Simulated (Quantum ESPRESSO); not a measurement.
## Zn K-edge XANES of DyZn (P4/mmm)

Aim: the near-edge shape at the Zn K edge of DyZn (P4/mmm), and what the core hole does to it.

Method: X-ray absorption near-edge structure, plane-wave PAW LDA, one-electron final states by a Lanczos continued fraction, without spin-orbit coupling, in Quantum ESPRESSO 7.5.

## (1) The structure

The structure is tetragonal, space group P4/mmm (No. 123). Conventional cell: a = 3.568 Å, b = 3.568 Å, c = 3.545 Å, α = 90.00°, β = 90.00°, γ = 90.00°. Dy has 8 Zn at 3.08 Å nearest. Nearest to Zn lie 8 Dy at 3.08 Å. Farther neighbours are not listed.

## (2) Ground state of the crystal

A plain self-consistent run shows whether there is a gap, which decides the set-up of the core-hole run.

The PAW data sets are made with ld1.x, with reconstruction data.

The input, scf.in:

```
&control
   calculation='scf', prefix='x', pseudo_dir='../pp', outdir='tmp', tprnfor=.true.
/
&system
   ibrav=0, nat=2, ntyp=2, nbnd=16
   ecutwfc=62, ecutrho=410
   occupations='smearing', smearing='mv', degauss=0.015
/
&electrons
   conv_thr=2.0e-08, electron_maxstep=120
   mixing_beta=0.5
/
ATOMIC_SPECIES
Dy 1.0 Dy.lda-spdn-kjpaw.UPF
Zn3 1.0 Zn.lda-dn-kjpaw.UPF
CELL_PARAMETERS angstrom
  3.56800000 0.00000000 0.00000000
  0.00000000 3.56800000 0.00000000
  0.00000000 0.00000000 3.54500000
ATOMIC_POSITIONS crystal
Dy   0.00000000 0.00000000 0.00000000
Zn3  0.50000000 0.50000000 0.50000000
K_POINTS automatic
8 8 8 0 0 0
```

Run with:

```
$ OMP_NUM_THREADS=1 mpirun --oversubscribe --bind-to none -np 4 pw.x -nk 4 -in scf.in > scf.out
```

Output:

```text
     [... banner and references ...]
using ibrav=0 with symmetry is DISCOURAGED, use correct ibrav instead

     G-vector sticks info
     --------------------

     Using Slab Decomposition

     bravais-lattice index     =            0
     lattice parameter (alat)  =       6.7425  a.u.
     unit-cell volume          =     304.5528 (a.u.)^3
     number of atoms/cell      =            2
     number of atomic types    =            2
     number of electrons       =        23.00
     number of Kohn-Sham states=           16
     kinetic-energy cutoff     =      62.0000  Ry
     charge density cutoff     =     410.0000  Ry
     scf convergence threshold =      2.0E-08
     mixing beta               =       0.5000
     number of iterations used =            8  plain     mixing
     Exchange-correlation= SLA  PZ   NOGX NOGC
                           (   1   1   0   0   0   0   0)

     celldm(1)=   6.742543  celldm(2)=   0.000000  celldm(3)=   0.000000
     celldm(4)=   0.000000  celldm(5)=   0.000000  celldm(6)=   0.000000

     crystal axes: (cart. coord. in units of alat)
               a(1) = (   1.000000   0.000000   0.000000 )
               a(2) = (   0.000000   1.000000   0.000000 )
               a(3) = (   0.000000   0.000000   0.993554 )

     reciprocal axes: (cart. coord. in units 2 pi/alat)
               b(1) = (  1.000000  0.000000  0.000000 )
               b(2) = (  0.000000  1.000000  0.000000 )
               b(3) = (  0.000000  0.000000  1.006488 )

     PseudoPot. #1 for Dy:     Pseudo is Projector augmented-wave + core cor, Zval = 11.0

     PseudoPot. #2 for Zn:     Pseudo is Projector augmented-wave + core cor, Zval = 12.0

     atomic species   valence    mass     pseudopotential
     Dy               11.00     1.00000     Dy( 1.00)
     Zn3              12.00     1.00000     Zn( 1.00)

     16 Sym. Ops., with inversion, found

   Cartesian axes

     site n.     atom                  positions (alat units)
         1        Dy     tau(   1) = (   0.0000000   0.0000000   0.0000000  )
         2        Zn3    tau(   2) = (   0.5000000   0.5000000   0.4967769  )

     number of k points=    75  Marzari-Vanderbilt smearing, width (Ry)=  0.0150
                       cart. coord. in units 2pi/alat
        k(    1) = (   0.0000000   0.0000000   0.0000000), wk =   0.0039062
        k(    2) = (   0.0000000   0.0000000   0.1258110), wk =   0.0078125
        k(    3) = (   0.0000000   0.0000000   0.2516220), wk =   0.0078125
        k(    4) = (   0.0000000   0.0000000   0.3774330), wk =   0.0078125
        k(    5) = (   0.0000000   0.0000000  -0.5032440), wk =   0.0039062
[...]
k(   73) = (  -0.5000000  -0.5000000   0.2516220), wk =   0.0078125
        k(   74) = (  -0.5000000  -0.5000000   0.3774330), wk =   0.0078125
        k(   75) = (  -0.5000000  -0.5000000  -0.5032440), wk =   0.0039062

     Dense  grid:    42763 G-vectors     FFT dimensions: (  45,  45,  45)

     Smooth grid:    20053 G-vectors     FFT dimensions: (  36,  36,  36)

     Initial potential from superposition of free atoms

     starting charge      22.9807, renormalised to      23.0000
     Starting wfcs are   22 randomized atomic wfcs
     Checking if some PAW data can be deallocated...

     per-process dynamical memory:    61.8 Mb

     Self-consistent Calculation

     iteration #  1     ecut=    62.00 Ry     beta= 0.50
     Davidson diagonalization with overlap
     ethr =  1.00E-02,  avg # of iterations =  2.2

     Threshold (ethr) on eigenvalues was too large:
     Diagonalizing with lowered threshold

     Davidson diagonalization with overlap
     ethr =  7.16E-05,  avg # of iterations =  4.3

     total energy              =    -809.91946684 Ry
     estimated scf accuracy    <       0.01684639 Ry

     iteration #  2     ecut=    62.00 Ry     beta= 0.50
     Davidson diagonalization with overlap
[...]
3.6207   3.6207  10.4371  10.4422  15.1466  15.1917  15.1919  15.2663

          k = 0.0000 0.0000 0.1258 (  2493 PWs)   bands (ev):

   -36.9811 -12.6696 -12.6138 -12.6138   3.4351   3.4507   3.5312   3.6163
     3.6163   3.6205  10.4065  10.5017  13.9083  13.9083  14.6407  15.1685

          k = 0.0000 0.0000 0.2516 (  2517 PWs)   bands (ev):

   -36.9743 -12.8112 -12.6016 -12.6016   3.4605   3.5215   3.6057   3.6057
[...]
k = 0.0000 0.0000 0.3774 (  2513 PWs)   bands (ev):

[...]
k = 0.0000 0.0000-0.5032 (  2528 PWs)   bands (ev):

[...]
k = 0.0000 0.1250 0.0000 (  2517 PWs)   bands (ev):

[...]
k = 0.0000 0.1250-0.5032 (  2518 PWs)   bands (ev):

[...]
k = 0.0000 0.2500-0.5032 (  2534 PWs)   bands (ev):

[...]
k = 0.0000 0.3750-0.5032 (  2520 PWs)   bands (ev):

[...]
k = 0.0000-0.5000 0.0000 (  2512 PWs)   bands (ev):

[...]
k = 0.0000-0.5000 0.1258 (  2512 PWs)   bands (ev):

[...]
k = 0.0000-0.5000 0.2516 (  2522 PWs)   bands (ev):

[...]
k = 0.0000-0.5000 0.3774 (  2514 PWs)   bands (ev):

[...]
k = 0.0000-0.5000-0.5032 (  2496 PWs)   bands (ev):

[...]
k = 0.1250 0.1250-0.5032 (  2510 PWs)   bands (ev):

[...]
k = 0.1250 0.2500-0.5032 (  2512 PWs)   bands (ev):

[...]
k = 0.1250 0.3750-0.5032 (  2516 PWs)   bands (ev):

[...]
k = 0.1250-0.5000 0.0000 (  2508 PWs)   bands (ev):

[...]
k = 0.1250-0.5000-0.5032 (  2508 PWs)   bands (ev):

[...]
k = 0.2500 0.2500-0.5032 (  2512 PWs)   bands (ev):

[...]
k = 0.2500 0.3750-0.5032 (  2498 PWs)   bands (ev):

[...]
k = 0.2500-0.5000-0.5032 (  2496 PWs)   bands (ev):

[...]
k = 0.3750 0.3750 0.1258 (  2512 PWs)   bands (ev):

[...]
k = 0.3750 0.3750 0.2516 (  2506 PWs)   bands (ev):

[...]
k = 0.3750 0.3750 0.3774 (  2480 PWs)   bands (ev):

[...]
k = 0.3750 0.3750-0.5032 (  2492 PWs)   bands (ev):

[...]
k = 0.3750-0.5000 0.1258 (  2510 PWs)   bands (ev):

[...]
k = 0.3750-0.5000 0.2516 (  2500 PWs)   bands (ev):

[...]
k = 0.3750-0.5000 0.3774 (  2488 PWs)   bands (ev):

[...]
k = 0.3750-0.5000-0.5032 (  2492 PWs)   bands (ev):

[...]
k =-0.5000-0.5000 0.0000 (  2496 PWs)   bands (ev):

[...]
k =-0.5000-0.5000 0.1258 (  2504 PWs)   bands (ev):

[...]
k =-0.5000-0.5000 0.2516 (  2488 PWs)   bands (ev):

[...]
k =-0.5000-0.5000 0.3774 (  2472 PWs)   bands (ev):

[...]
3.7666   7.8256   8.7655   8.7655  11.0223  14.2023  15.7661  15.7664

          k =-0.5000-0.5000-0.5032 (  2496 PWs)   bands (ev):

   -36.9306 -12.9015 -12.8869 -12.8869   3.5333   3.5333   3.5352   3.7673
     3.7705   8.5571   8.5571   8.5712   9.8903  16.1139  16.1139  16.1393

     the Fermi energy is    10.5829 ev

!    total energy              =    -809.92226704 Ry
     total all-electron energy =    -27885.588306 Ry
     estimated scf accuracy    <       0.00000002 Ry
     smearing contrib. (-TS)   =      -0.00118805 Ry
     internal energy E=F+TS    =    -809.92107900 Ry

     The total energy is F=E-TS. E is the sum of the following terms:
     one-electron contribution =     -81.87852165 Ry
     hartree contribution      =      61.99281851 Ry
     xc contribution           =    -107.57449030 Ry
     ewald contribution        =    -143.22097809 Ry
     one-center paw contrib.   =    -539.23990746 Ry

     convergence has been achieved in   7 iterations

     Forces acting on atoms (cartesian axes, Ry/au):

     atom    1 type  1   force =     0.00000000    0.00000000    0.00000000
     atom    2 type  2   force =     0.00000000    0.00000000    0.00000000

     Total force =     0.000000     Total SCF correction =     0.000000

     XML data file, charge density, pseudopotentials, collected wavefunctions

=------------------------------------------------------------------------------=
   JOB DONE.
=------------------------------------------------------------------------------=
```

Elapsed: 5.1 s, on 4 MPI ranks of AMD EPYC 9R45, shared host; peak memory 0.11 GiB; 20 s of CPU time.

Absorbing atoms carry a label of their own (element plus a letter or digit), as the spectrum program needs them as separate species.

The mesh shows no gap, so the system is treated as a metal and the core electron is put at the Fermi level (neutral cell).

## (3) Spectrum without a core hole, Zn atom 2

Without a hole the spectrum is the empty density of states of the right symmetry on the absorber, weighted by matrix elements. It needs only the small cell and serves as the baseline.

The absorber has 8 Dy at 3.08 Å, 2 Zn at 3.54 Å and 4 Zn at 3.57 Å (cube and octahedron, as in bcc, site symmetry 4/mmm).

The input, xspectra.in:

```
&input_xspectra
   calculation='xanes_dipole', edge='K'
   prefix='x', outdir='tmp', xiabs=2, xe0=10.5829
   xonly_plot=.false., x_save_file='xanes.sav'
   xniter=3000, xcheck_conv=20, xerror=0.005
   xcoordcrys=.false., xepsilon(1)=1, xepsilon(2)=0, xepsilon(3)=0
/
&plot
   xnepoint=413, xemin=-10, xemax=45, terminator=.true., cut_occ_states=.true.
   xgamma=0.4
/
&pseudos
   filecore='../Zn.wfc'
/
&cut_occ
   cut_desmooth=0.1, cut_stepl=0.05, cut_stepu=0.05, cut_ierror=1e-5
/
7 7 7 0 0 0
```

Run with:

```
$ OMP_NUM_THREADS=1 mpirun --oversubscribe --bind-to none -np 4 xspectra.x -nk 4 -in xspectra.in > xspectra.out
```

Output:

```text
     [... banner and references ...]
Reading input_file

     calculation: xanes_dipole

     xepsilon  [cartesian coordinates]:   1.000000   0.000000   0.000000

     xonly_plot: FALSE
        => complete calculation: Lanczos + spectrum plot

     filecore (core-wavefunction file): ../Zn.wfc

     main plot parameters:
        cut_occ_states: TRUE
        gamma_mode:  constant
        -> using xgamma [eV]:  0.40
        xemin [eV]: -10.00
        xemax [eV]:  45.00
        xnepoint:  413
        xe0 [eV]:  10.582900 (energy zero read in input file)

[...]
Results of STEP 1 successfully written in x_save_file
     x_save_file name:
     ->  xanes.sav
     x_save_file version:  2

     ... End STEP 1 ...

     ... Begin STEP 2 ...

     The spectrum is calculated using the following parameters:
        xe0 [eV]:   10.5829
        the occupied states are elimintate from the spectrum
        xemin [eV]: -10.00
        xemax [eV]:  45.00
        xnepoint:  413
        constant broadening parameter [eV]:    0.400
        Core level energy [eV]:  -9659.
         (from electron binding energy of neutral atoms in X-ray data booklet)

     Cross-section successfully written in xanes.dat

     ... End STEP 2 ...

                                END JOB XSpectra
```

Wall time 26 s (4 MPI ranks); peak memory 0.09 GiB; 1.7 min of CPU time.

The core hole lives too briefly for so narrow a line (tabulated full width 1.7 eV). The run keeps xgamma small, and the tables are broadened afterwards: Lorentzian half width 0.83 eV up to 4 eV, rising linearly to 1.75 eV at 25 eV (not a setting of the program: the run's 0.4 eV curve was folded afterwards with a further Lorentzian).

The Zn K spectrum, Zn atom 2, no core hole (energy from the energy zero of the input (xe0, at the border of filled and empty states); intensity scaled to a mean of 1 over the first 20 eV; folded afterwards to Lorentzian half width 0.83 eV up to 4 eV, rising linearly to 1.75 eV at 25 eV; the points at xe0, where the cut of filled states can leave a spike, are interpolated):

| E (eV) | intensity |
| --- | --- |
| -2.0 | 0.11 |
| -1.0 | 0.17 |
| 0.0 | 0.35 |
| 1.0 | 0.57 |
| 2.0 | 0.74 |
| 3.0 | 0.62 |
| 4.0 | 0.55 |
| 5.0 | 0.66 |
| 6.0 | 0.82 |
| 7.0 | 0.98 |
| 8.0 | 1.25 |
| 9.0 | 1.44 |
| 10.0 | 1.39 |
| 11.0 | 1.34 |
| 12.0 | 1.24 |
| 13.0 | 1.11 |
| 14.0 | 1.12 |
| 15.0 | 1.12 |
| 16.0 | 1.05 |
| 17.0 | 1.02 |
| 18.0 | 1.06 |
| 19.0 | 1.14 |
| 20.0 | 1.22 |
| 21.0 | 1.26 |
| 22.0 | 1.29 |
| 23.0 | 1.30 |
| 24.0 | 1.27 |
| 25.0 | 1.23 |
| 26.0 | 1.20 |
| 27.0 | 1.19 |
| 28.0 | 1.20 |
| 29.0 | 1.21 |
| 30.0 | 1.21 |
| 31.0 | 1.22 |
| 32.0 | 1.25 |

Main maxima below 30 eV (height): 2.0 eV (0.74), 9.2 eV (1.45) and 22.7 eV (1.30). A K edge sees empty p states on the absorber.

## (4) Reference energy of the supercell

The photon energy needs a difference of total energies, so the cell and mesh of the coming hole run are first run without a hole.

The input, scf.in:

```
&control
   calculation='scf', prefix='x', pseudo_dir='../pp', outdir='tmp', tprnfor=.true.
/
&system
   ibrav=0, nat=8, ntyp=2, nbnd=57
   ecutwfc=62, ecutrho=410
   occupations='smearing', smearing='mv', degauss=0.015
/
&electrons
   conv_thr=8.0e-08, electron_maxstep=120
   mixing_beta=0.5
/
ATOMIC_SPECIES
Dy 1.0 Dy.lda-spdn-kjpaw.UPF
Zn 1.0 Zn.lda-dn-kjpaw.UPF
CELL_PARAMETERS angstrom
  -3.56800000 -3.56800000 -3.54500000
  3.56800000 3.56800000 -3.54500000
  3.56800000 -3.56800000 -3.54500000
ATOMIC_POSITIONS crystal
Dy   0.00000000 0.00000000 0.00000000
Dy   0.50000000 0.50000000 0.00000000
Dy   0.50000000 0.00000000 0.50000000
Dy   0.00000000 0.50000000 0.50000000
Zn   0.50000000 0.00000000 0.00000000
Zn   0.00000000 0.50000000 0.00000000
Zn   0.00000000 0.00000000 0.50000000
Zn   0.50000000 0.50000000 0.50000000
K_POINTS automatic
5 5 5 0 0 0
```

Run with:

```
$ OMP_NUM_THREADS=1 mpirun --oversubscribe --bind-to none -np 4 pw.x -nk 4 -in scf.in > scf.out
```

Output:

```text
     [... banner and references ...]
[banner, memory and clock lines left out]
Found identity + ( -0.5000 -0.5000  0.0000) symmetry
     This is a supercell, fractional translations are disabled
     using ibrav=0 with symmetry is DISCOURAGED, use correct ibrav instead

     G-vector sticks info

     bravais-lattice index     =            0
     lattice parameter (alat)  =      11.6534  a.u.
     unit-cell volume          =    1218.2110 (a.u.)^3
[...]
atom    1 type  1   force =    -0.00000000    0.00000000   -0.00000000
     atom    2 type  1   force =     0.00000000    0.00000000    0.00000000
     atom    3 type  1   force =     0.00000000   -0.00000000   -0.00000000
[...]
atom    7 type  2   force =     0.00000000   -0.00000000    0.00000000
     atom    8 type  2   force =     0.00000000   -0.00000000    0.00000000

     Total force =     0.000000     Total SCF correction =     0.000000

     XML data file, charge density, pseudopotentials, collected wavefunctions
[key lines of the parts left out:]
!    total energy              =   -3239.68788106 Ry
the Fermi energy is    10.5755 ev
convergence has been achieved in   8 iterations
```

Wall time 26 s (4 MPI ranks); peak memory 0.33 GiB; 1.8 min of CPU time.

Reference energy: -1517611.012 eV with the cores included.

## (5) The atom with a core hole

The final state has one core electron fewer, so a PAW data set is made for an atom with that hole.

The input, Zn.lda-dn-kjpaw-1sch.ld1.in:

```
&input
   title='Zn', zed=30., rel=1, iswitch=3, dft='PZ',
   config='1s1 2s2 2p6 3s2 3p6 4s2 4p1 3d10'
/
&inputp
   file_pseudopw='Zn.lda-dn-kjpaw-1sch.UPF', author='',
   lpaw=.true.,
   pseudotype=3,
   lloc=-1,
   rcloc=1.9,
   which_augfun='PSQ',
   rmatch_augfun_nc=.true.,
   nlcc=.true.,
   new_core_ps=.true.,
   rcore=1.0,
   tm=.true.,
   zval=13,
   lgipaw_reconstruction=.true., use_paw_as_gipaw=.true.
/
6
4S  1  0  2.00  0.00  1.08  2.20  0.0
4S  1  0  0.00  6.10  1.08  2.20  0.0
4P  2  1  1.00  0.00  1.08  2.20  0.0
4P  2  1  0.00  6.30  1.08  2.20  0.0
3D  3  2  10.00  0.00  1.08  1.70  0.0
3D  3  2  0.00  -0.80  1.08  1.70  0.0
```

Run with:

```
$ ld1.x < Zn.lda-dn-kjpaw-1sch.ld1.in > Zn.lda-dn-kjpaw-1sch.ld1.out
```

Output:

```text
     [... banner and references ...]
PAW data will be used for GIPAW calculation
     --------------------------- All-electron run ----------------------------

     Zn
     scalar relativistic calculation

     atomic number is 30.00
     dft =PZ   lsd =0 sic =0 latt =0  beta=0.20 tr2=1.0E-14
     Exchange-correlation= PZ
                           (   1   1   0   0   0   0   0)
     mesh =1201 r(mesh) =  99.36527 a.u. xmin = -7.00 dx = 0.01250
     1 Ry =  13.60569312 eV, c = 137.03599908

     n l     nl                  e(Ry)          e(Ha)          e(eV)
     1 0     1S 1( 1.00)      -724.4881      -362.2441     -9857.1634
     2 0     2S 1( 2.00)       -90.5901       -45.2951     -1232.5411
     2 1     2P 1( 6.00)       -80.4858       -40.2429     -1095.0655
[...]
3 2     3D 1(10.00)        -1.4557        -0.7278       -19.8057

     final scf error:  3.6E-15 reached in  34 iterations

     Etot =   -2875.264432 Ry,   -1437.632216 Ha,  -39119.965514 eV

     Ekin =    2912.134958 Ry,    1456.067479 Ha,   39621.614570 eV
     Encl =   -7111.306219 Ry,   -3555.653109 Ha,  -96754.250117 eV
     Eh   =    1445.471467 Ry,     722.735733 Ha,   19666.641192 eV
     Exc  =    -121.564638 Ry,     -60.782319 Ha,   -1653.971159 eV

     normalization and overlap integrals

     s(1S/1S) =  1.000000  <r> =   0.0499  <r2> =    0.0033  r(max) =   0.0329
     s(1S/2S) = -0.004471
     s(1S/3S) = -0.001674
     s(1S/4S) = -0.000442
     s(2S/2S) =  1.000000  <r> =   0.2212  <r2> =    0.0577  r(max) =   0.1848
[...]
s(2P/2P) =  1.000000  <r> =   0.1915  <r2> =    0.0449  r(max) =   0.1475
     s(2P/3P) = -0.000807
     s(2P/4P) = -0.000144
     s(3S/3S) =  1.000000  <r> =   0.6615  <r2> =    0.5057  r(max) =   0.5691
[...]
Encl =   -7111.306219 Ry,   -3555.653109 Ha,  -96754.250117 eV
     Eh   =    1445.471467 Ry,     722.735733 Ha,   19666.641192 eV
     Exc  =    -121.564638 Ry,     -60.782319 Ha,   -1653.971159 eV

     normalization and overlap integrals

[...]
s(2S/4S) = -0.000256
     s(2P/2P) =  1.000000  <r> =   0.1915  <r2> =    0.0449  r(max) =   0.1475
     s(2P/3P) = -0.000807
     s(2P/4P) = -0.000144
     s(3S/3S) =  1.000000  <r> =   0.6615  <r2> =    0.5057  r(max) =   0.5691
     s(3S/4S) = -0.000151
     s(3P/3P) =  1.000000  <r> =   0.6816  <r2> =    0.5485  r(max) =   0.5691
     s(3P/4P) = -0.000090
     s(4S/4S) =  1.000000  <r> =   2.3618  <r2> =    6.4948  r(max) =   1.9132
     s(4P/4P) =  1.000000  <r> =   3.3628  <r2> =   13.6339  r(max) =   2.5189
     s(3D/3D) =  1.000000  <r> =   0.8075  <r2> =    0.8559  r(max) =   0.5280

     ------------------------ End of All-electron run ------------------------

     ---------------------- Testing the pseudopotential ----------------------

     Zn
     scalar relativistic calculation

     atomic number is 30.00   valence charge is 13.00
     dft = SLA  PZ   NOGX NOGC   lsd =0 sic =0 latt =0  beta=0.20 tr2=1.0E-14
     mesh =1201 r(mesh) =  99.36527 xmin = -7.00 dx = 0.01250

     n l     nl             e AE (Ry)        e PS (Ry)    De AE-PS (Ry)
     1 0     4S   1( 2.00)       -0.65924       -0.65924        0.00000
     2 1     4P   1( 1.00)       -0.20414       -0.20414        0.00000
     3 2     3D   1(10.00)       -1.45569       -1.45569        0.00000

     eps = 8.9E-17  iter =  4

     Etot =   -2875.264432 Ry,   -1437.632216 Ha,  -39119.965514 eV
     Etotps =  -248.890816 Ry,    -124.445408 Ha,   -3386.332069 eV

     Ekin =     270.848520 Ry,     135.424260 Ha,    3685.081853 eV
     Encl =    -544.084081 Ry,    -272.042041 Ha,   -7402.641042 eV
     Ehrt =     145.909377 Ry,      72.954688 Ha,    1985.198201 eV
     Ecxc =    -121.564632 Ry,     -60.782316 Ha,   -1653.971080 eV
     (Ecc =     -19.128193 Ry,      -9.564097 Ha,    -260.252324 eV)

     ---------------------- End of pseudopotential test ----------------------
```

The job ended after 0.82 s (1 MPI rank; peak memory 0.13 GiB).

Removing the core electron and adding it to the valence shell costs the free atom 9675.6 eV.

[end of part 1 of 3]

[Banner, clock and machine lines of the logs are left out without a mark of their own.]

[Logs are printed without paths, hosts, clocks, repeated set-up lines and the standing remarks that a program may print on its own settings, such as how far it seeks lower states.]

[Hosts, paths, dates, database ids (printed as entryN), source tags and the programs' standing remarks are cut or masked in the printed files.]

[Lists of maxima count a maximum above −3 eV only where it reaches 4 % of the highest in the window and stands out from its surroundings by 2 % of it (1.5 % where it reaches 55 %); shoulders and weaker maxima are passed over, and of the rest the first, up to two pre-edge ones and the few strongest are named.]
